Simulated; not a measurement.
## Bilayer T-TaS2: surface electronic structure

How far below the vacuum do the levels of bilayer T-TaS2 lie, and where along the normal do they sit? The plain 1×1 cell leaves out the charge-density wave that the real sheet forms. Spin–orbit coupling is left out of the bands unless a step names it.

Method: DFT, LDA, plane-wave PAW, default files, scalar-relativistic.

## Step 1: Starting point

Symmetry: R-3m, No. 166, trigonal system. The conventional cell has a = 3.382 Å, b = 3.382 Å, c = 37.907 Å, α = 90.00°, β = 90.00°, γ = 120.00°. Nearest to Ta lie 6 S at 2.47 Å. S has 3 Ta at 2.47 Å nearest. Nearest to S lie 3 Ta at 2.47 Å. Farther neighbours and most contacts between anions are not listed.

Structure file:

```cif
data_structure
_symmetry_space_group_name_H-M 'R-3m:H'
_symmetry_Int_Tables_number 166
_cell_length_a 3.3818
_cell_length_b 3.3818
_cell_length_c 37.9075
_cell_angle_alpha 90.000
_cell_angle_beta 90.000
_cell_angle_gamma 120.000
_cell_volume 375.45
loop_
_atom_site_label
_atom_site_type_symbol
_atom_site_symmetry_multiplicity
_atom_site_Wyckoff_symbol
_atom_site_fract_x
_atom_site_fract_y
_atom_site_fract_z
_atom_site_occupancy
Ta1 Ta 6 c 0.00000 0.00000 0.91710 1
S1 S 6 c 0.66667 0.33333 0.95705 1
S2 S 6 c 0.00000 0.00000 0.78955 1
```

## Step 2: The crystal that the slab is cut from

The crystal itself, as given and without relaxation, is the reference for what the surface changes.

File input.yaml:

```yaml
crystal:
  lattice:
    - [1.6909062344, 0.9762451696, 12.635829698]
    - [-1.6909062344, 0.9762451696, 12.635829698]
    - [0.0, -1.9524903392, 12.635829698]
  atoms:
    - { symbol: Ta, position: [0.91709681, 0.91709681, 0.91709681] }
    - { symbol: Ta, position: [0.08290319, 0.08290319, 0.08290319] }
    - { symbol: S, position: [0.62371844, 0.62371844, 0.62371844] }
    - { symbol: S, position: [0.37628156, 0.37628156, 0.37628156] }
    - { symbol: S, position: [0.78955356, 0.78955356, 0.78955356] }
    - { symbol: S, position: [0.21044644, 0.21044644, 0.21044644] }
kpoints:
  mp_grid: { grid: [14, 14, 14] }
scf:
  occupations: { method: fermi_dirac, width: 0.05 }
  n_extra_bands: 12
hamiltonian:
  xc: lda
  pseudopotentials: { kind: paw }
output:
  forces: true
  stress: true
  efg: { contact_densities: true }
  dos:
    projected: true
    de: 0.05
    e_range: [-30, 12]
    nscf_kmesh: { grid: [18, 18, 18] }
```

Command:

```sh
> dft run input.yaml --threads 2 --pin off --max-ram 4096MiB --backend cpu --events-out ev --progress --plain --runs-dir out
```

Numbers of over 12 decimals in the logs are rounded to 6 here.

Output:

```text
basis.fft_grid_basis auto: the FFT boxes are laid along the combinations [[1, 0, -1], [0, 1, -1], [0, 0, 1]] of the cell's own vectors, 3.382, 3.382 and 12.786 Å long. The dense box has 24×24×90 points. Along the cell's own vectors, as sized, it would have 90×90×90, 14.06 times as many. Of the 12 symmetry operations that the crystal satisfies within crystal.symmetry.tolerance (time reversal apart; of a slab, those th [...]
scf.n_extra_bands = 12 over 25 filled bands (N_el = 50.0): the run solves 37 bands
Ta: output.efg is read without spin–orbit coupling, which moves field gradients at and beside such atoms by some per cent and up to a factor of two; PAW files take it under magnetization.noncollinear and magnetization.spin_orbit
Engine: dft, x86_64-unknown-linux-gnu
Pseudopotentials: kind: paw
Pseudopotential: Ta, paw, valence charge 13, recommended cutoff 420 eV (normal), Ta.paw
Pseudopotential: S, paw, valence charge 6, recommended cutoff 420 eV (normal), S.paw
Functional definition: SPW92
  exchange = slater_x
  correlation = pw_c
Crystal: 6 atoms, lattice volume = 125.151 Å³
Basis set: ecut = 420 eV, 2449 PW (Γ), FFT grids on a1−a3, a2−a3, a3
Bands: 37, of which v1, the nominal top of the filled ones, is band 25 counted from 1 (24 counted from 0)
Symmetry: 12 space group operations
Space group: R-3m (ITA 166), of the structure as read, at distance tolerance 5.0e-5 Å
k-points: 288 of 2744
Non-local potential: Ta, projectors of the file, l = 0: 3, l = 1: 2, l = 2: 2, l = 3: 1
Non-local potential: S, projectors of the file, l = 0: 2, l = 1: 2, l = 2: 2
PAW form: soft (Blöchl's): semilocal exchange-correlation on the pseudo side does not see the compensation charge
PAW frozen core: Ta, regenerated for the run's functional, and the local potential with it (the file was generated under x = pbe(κ = 0.804, μ = 0.219515), c = pbe(β = 0.066725))
PAW frozen core: S, regenerated for the run's functional, and the local potential with it (the file was generated under x = pbe(κ = 0.804, μ = 0.219515), c = pbe(β = 0.066725))
PAW one-centre angular grid: Ta, 590 points (default); XC on 64 Gauss nodes
PAW one-centre angular grid: S, 110 points (default); XC on 64 Gauss nodes
Initial density: superposition of atomic densities (neutral atoms: chi_scale 0, normalization atom), corrected by the library's trained network
Initial wavefunctions: pseudopotential atomic-orbital guess
Functional: x = slater, c = lda
SCF iter   1: F=—  HF=-22849.798074 eV  |F-HF|=—  |Δ(HF+E_count)|=         —  Δρ=7.99e-3  dr2=1.61e-1  ethr=1.77e-3  ⟨swp⟩=5.9  Hψ=48221  notcnv=0  defer=430
preconditioner: auto → LDOS  [metal: Δε(μ)=0.003 eV  Ē_g=9.436 eV  σ=0.050 eV  W_gap=0.01  n_scr=32 (ndim 8)  ℏωp=19.4 eV  f_vac=0.034  D(μ)=3.72/eV (n_scr^D=32)  β→1.0]
SCF iter   2: F=—  HF=-22849.770513 eV  |F-HF|=—  |Δ(HF+E_count)|=   2.76e-2  Δρ=2.60e-3  dr2=4.45e-3  ethr=3.22e-4  ⟨swp⟩=2.0  Hψ=14877  notcnv=0  defer=1427
SCF iter   3: F=—  HF=-22849.769736 eV  |F-HF|=—  |Δ(HF+E_count)|=   7.77e-4  Δρ=1.04e-3  dr2=2.19e-3  ethr=8.90e-6  ⟨swp⟩=2.0  Hψ=14149  notcnv=0  defer=1427
SCF iter   4: F=—  HF=-22849.769192 eV  |F-HF|=—  |Δ(HF+E_count)|=   5.44e-4  Δρ=1.88e-4  dr2=1.11e-4  ethr=4.37e-6  ⟨swp⟩=2.0  Hψ=14134  notcnv=0  defer=1427
SCF iter   5: F=—  HF=-22849.769175 eV  |F-HF|=—  |Δ(HF+E_count)|=   1.68e-5  Δρ=5.21e-5  dr2=4.41e-6  ethr=2.21e-7  ⟨swp⟩=2.0  Hψ=13022  notcnv=0  defer=1427
SCF iter   6: F=—  HF=-22849.769174 eV  |F-HF|=—  |Δ(HF+E_count)|=   1.78e-6  Δρ=1.11e-5  dr2=8.92e-8  ethr=2.00e-10  ⟨swp⟩=10.3  Hψ=59902  notcnv=0
SCF iter   7: F=-22849.769174 eV  HF=-22849.769174 eV  |F-HF|=6.29e-10  |Δ(HF+E_count)|=   1.77e-8  Δρ=1.65e-6  dr2=2.85e-9  ethr=1.78e-10  ⟨swp⟩=3.0  Hψ=31229  notcnv=0
SCF 1 converged in 7 iterations: F = -22849.769174 eV  dr2 = 2.85e-9
  greatest PAW one-centre occupation: 1.000 electrons in one spin orbital (limit 2), on the Ta atom at site 1 (counted from 0), in its partial waves of l = 0
NSCF: frozen V_eff on 580 k-points
SCF converged after 7 iterations
Free energy (F): -22849.769174 eV
Harris-Foulkes:  -22849.769174 eV  (|F-HF|=6.29e-10)
Internal energy: -22849.740258 eV  (E = F + TS)
E sigma→0 (E₀):  -22849.754716 eV
Entropy (-TS):   -0.028916 eV (-4.819 meV/atom)
Fermi energy:    8.993005 eV
--- Per-component energies (eV) ---
  E_band       = -449.308396
  E_kinetic    = 1159.268210
  E_local      = -3254.265981  (includes V_loc(G=0)·N_el)
  E_nonlocal   = 157.337657
  E_hartree    = 1252.483883
  E_xc         = -818.426056
  E_vxc        = -758.719765  (∫ρ·V_xc dr)
  E_paw        = -18572.634195  (= ΣΔE_a)
  E_vpaw       = -257.894659  (= ΣTr[D̂ρ^β])
  E_aug_tail   = 0.000282  (compensation charges beyond the density's cutoff)
  E_ewald      = -2774.634655
  E_core_change = 1.130596  (= ΣΔE_core)
  E_smearing   = -0.028916  (= −TS)
  E_closure    = -0.000000  (closes the sum)
  Σ components = -22849.769174   (vs F -22849.769174, Δ=0.00e0)
--- Forces (eV/Å), atoms counted from 1 ---
  atom   1  Ta    -0.00000000    -0.00000000    -0.00580731
  atom   2  Ta     0.00000000     0.00000000     0.00580731
  atom   3  S     -0.00000000     0.00000000    -0.22577778
  atom   4  S      0.00000000    -0.00000000     0.22577778
  atom   5  S     -0.00000000     0.00000000    -0.25752051
  atom   6  S      0.00000000    -0.00000000     0.25752051
  max |Σ_I F_I| component: 5.55e-17 eV/Å
--- Stress (GPa, compression-positive) ---
       -6.032569       0.000000       0.000000
        0.000000      -6.032569       0.000000
        0.000000       0.000000      -3.771048
  P = ⅓ Tr σ = -5.2787 GPa (-52.787 kbar)
--- PAW observables at the nuclei: V_zz in 10²¹ V/m², potentials from the cell's mean, atoms counted from 1 ---
  atom   1  Ta V_zz =   -17.370043   η = 0.0000   by run symmetry: allowed
            electrostatic potential = -14486.739025 V   contact ρ = 8123674.551143 e/Å³
  atom   2  Ta V_zz =   -17.370043   η = 0.0000   by run symmetry: allowed
            electrostatic potential = -14486.739025 V   contact ρ = 8123674.551143 e/Å³
  atom   3  S  V_zz =    -1.401321   η = 0.0000   by run symmetry: allowed
            electrostatic potential = -1636.297607 V   contact ρ = 19606.329287 e/Å³
  atom   4  S  V_zz =    -1.401321   η = 0.0000   by run symmetry: allowed
            electrostatic potential = -1636.297607 V   contact ρ = 19606.329287 e/Å³
  atom   5  S  V_zz =    -1.513418   η = 0.0000   by run symmetry: allowed
            electrostatic potential = -1636.313940 V   contact ρ = 19606.332950 e/Å³
  atom   6  S  V_zz =    -1.513418   η = 0.0000   by run symmetry: allowed
            electrostatic potential = -1636.313940 V   contact ρ = 19606.332950 e/Å³
--- Band table (eV; the first three rows and the last of 288) ---
  k-point 0: bands = [... 21 lower, 8.2193, 8.2867, 8.2867, 9.0432, 9.0432, 9.0437, 9.0437, 9.1354, ... 8 higher]
  k-point 1: bands = [... 21 lower, 7.6505, 7.8816, 7.9500, 9.0537, 9.1622, 9.3906, 9.4132, 9.4178, ... 8 higher]
  k-point 2: bands = [... 21 lower, 7.4027, 7.4764, 7.5555, 8.8948, 9.0294, 9.8237, 9.9265, 9.9442, ... 8 higher]
  k-point 287: bands = [... 21 lower, 8.2521, 8.2536, 8.2536, 9.0370, 9.0370, 9.0496, 9.0496, 9.5945, ... 8 higher]
```

It took 84 s on 2 threads of Intel Xeon Platinum 8259CL at 2.50GHz (Skylake/Cascade Lake), shared host; peak memory 1.4 GiB; 2.7 min of CPU time.

Reading the cycles: dr2 is the Hartree energy of the density residual (eV), the measure of convergence; HF is the Harris–Foulkes estimate of the energy, which meets the free energy F at convergence.

This step gave:

* free energy: -22849.7692 eV
* energy at zero smearing: -22849.7547 eV
* smearing term TS: 0.02892 eV
* Fermi energy: 8.993 eV
* symmetry operations: 12
* pressure: -5.279 GPa
* zero of energy: Fermi level
* share of occupied states in no projected shell: 0.011 of the occupied states in the window
* DOS at the Fermi level: 3.249 states/eV/cell

The DOS has structure finer than the step of the table below, so its rows give means over 0.5 eV, whole bins alone (the curve runs from -16.2 to 5.03 eV). Peaks (eV: height): total -12.97: 11.7, -5.08: 7.91, -3.77: 14.5, 2.62: 8.43; S 3p -5.08: 5.65, -3.77: 8.67, -2.58: 4.83, 3.92: 2.54; Ta 5d -3.77: 5.30, 0.12: 3.26, 2.62: 7.02, 3.92: 3.18; S 3s -12.97: 9.63; Ta 6s -13.18: 0.403, -5.78: 0.443, 2.62: 0.574, 4.62: 0.329.

* holds the states left over by the projection beside any projected weight of its own. Table of DOS by E, zero at the Fermi level; means over each step; values in states/eV/cell:

```tsv
E (eV)	total	S 3p	Ta 5d	S 3s	Ta 6s	Ta 6p*
-15.5	0	0	0	0	0	0
-15.0	0.00324	4.2e-5	0	0.00184	0.00136	1.4e-6
-14.5	0.730	0.0180	9.5e-4	0.429	0.280	0.00192
-14.0	1.21	0.0420	0.0112	0.776	0.369	0.00820
-13.5	2.06	0.0676	0.153	1.48	0.347	0.0162
-13.0	8.64	0.133	1.28	6.92	0.227	0.0637
-12.5	3.36	0.0567	0.245	2.96	0.0465	0.0384
-12.0	0	0	0	0	0	0
-11.5	0	0	0	0	0	0
-11.0	0	0	0	0	0	0
-10.5	0	0	0	0	0	0
-10.0	0	0	0	0	0	0
-9.5	0	0	0	0	0	0
-9.0	0	0	0	0	0	0
-8.5	0	0	0	0	0	0
-8.0	0	0	0	0	0	0
-7.5	0	0	0	0	0	0
-7.0	0.0260	0.0148	0.00700	3.1e-4	0.00363	2.7e-4
-6.5	1.54	0.882	0.407	0.0395	0.191	0.0172
-6.0	2.94	1.74	0.728	0.129	0.306	0.0357
-5.5	3.66	2.23	0.954	0.199	0.223	0.0526
-5.0	6.58	4.63	1.46	0.181	0.166	0.146
-4.5	3.87	2.50	1.11	0.0983	0.0774	0.0739
-4.0	8.58	5.35	2.78	0.244	0.0713	0.137
-3.5	5.85	3.81	1.67	0.217	0.0394	0.109
-3.0	4.10	3.25	0.590	0.120	0.0407	0.101
-2.5	5.15	4.27	0.609	0.122	0.0300	0.117
-2.0	4.05	3.41	0.495	0.0485	0.0114	0.0871
-1.5	1.32	1.09	0.196	0.0118	0.00252	0.0226
-1.0	1.04	0.477	0.509	0.0196	0.0100	0.0253
-0.5	1.93	0.586	1.23	0.0373	0.0246	0.0569
0.0	3.31	0.837	2.30	0.0400	0.0270	0.102
0.5	2.32	0.680	1.55	0.00952	0.0136	0.0688
1.0	3.22	1.05	2.02	0.0141	0.0291	0.102
1.5	3.42	0.967	2.31	0.0142	0.0264	0.104
2.0	4.00	0.708	3.12	0.0147	0.0591	0.0972
2.5	4.74	0.498	3.88	0.0118	0.266	0.0844
3.0	0.729	0.140	0.485	0.0177	0.0337	0.0532
3.5	4.36	1.39	2.19	0.194	0.0207	0.568
4.0	4.98	1.83	2.37	0.139	0.0516	0.591
4.5	2.98	0.870	1.19	0.142	0.185	0.595
```

This run's widths, added to any smearing of the DOS itself: Gaussian 0.2 eV, Lorentzian 0.05 eV plus 0.08 an eV of depth. Intensity against binding energy, zero at the Fermi level; values in % of the maximum within 13 eV:

```tsv
binding energy (eV)	40.8 eV	1486.7 eV	8047.8 eV
-1.0	0.965	1.07	1.04
-0.5	1.68	1.73	1.71
0.0	32.9	28.5	30.4
0.5	42.4	37.3	39.5
1.0	20.0	18.8	18.4
1.5	13.7	15.7	11.7
2.0	29.3	35.0	24.6
2.5	36.0	43.6	31.7
3.0	37.3	43.0	34.3
3.5	66.7	69.1	62.2
4.0	88.2	88.8	81.6
4.5	52.3	54.1	49.4
5.0	53.7	57.8	52.0
5.5	39.8	43.3	41.9
6.0	28.6	31.4	32.1
6.5	16.5	18.1	19.0
7.0	6.17	7.05	7.42
7.5	3.07	3.83	4.12
8.0	2.10	2.91	3.25
8.5	1.69	2.63	3.06
9.0	1.53	2.68	3.24
9.5	1.54	3.01	3.75
10.0	1.71	3.68	4.70
10.5	2.12	4.92	6.39
11.0	2.96	7.29	9.57
11.5	4.82	12.4	16.3
12.0	9.56	25.2	33.4
12.5	21.1	55.6	73.5
13.0	29.4	74.8	99.3
13.5	19.3	50.7	68.9
14.0	10.0	28.6	40.4
14.5	5.56	16.6	24.1
15.0	3.18	9.27	13.3
15.5	1.99	5.56	7.85
16.0	1.38	3.72	5.18
```

Recipe: projected DOS times atomic cross section and asymmetry factor (unpolarised light, 54.7° from the beam), occupied states only, Fermi edge at 20 K, a Lorentzian width of 0.05 eV growing by 0.08 eV per eV of binding energy, and a resolution of 0.2 eV. The files freeze Ta 4f, so the spectra stop above those lines. Curves are cut 10 eV under the photon energy, above any shell that the free atom's threshold puts out of reach, or at the lower edge of the window: 16.2 eV at 40.8 eV, 16.2 eV at 1486.7 eV and 16.2 eV at 8047.8 eV. Matrix elements of the solid and inelastic losses aren't modelled, nor non-dipole terms, which matter above 3 keV.

Share of each shell in the spectrum's area (%), by photon energy:

```tsv
shell	40.8 eV	1486.7 eV	8047.8 eV
Ta 6s	0.1	1.3	5.4
Ta 5d	73.4	44.7	47.2
S 3s	10.0	32.5	40.8
S 3p	16.3	21.2	5.8
```

At this lattice the functional leaves a pressure of -5.3 GPa, which narrows the bands against the functional's own equilibrium. At the Fermi level the DOS is 3.25 states/eV a cell, and on the broadened curves Ta 5d holds 69 % of the total there.

(Continued in part 2 of 4.)

[Logs are printed without paths, hosts, clocks, repeated set-up lines and the standing remarks that a program may print on its own settings, such as how far it seeks lower states.]

[Hosts, paths, dates, database ids (printed as entryN), source tags and the programs' standing remarks are cut or masked in the printed files.]

[Maps of the electrostatic potential energy from the program leave out the sawtooth potential of an applied field or a dipole correction, so their vacuum need not be flat; work functions include it.]
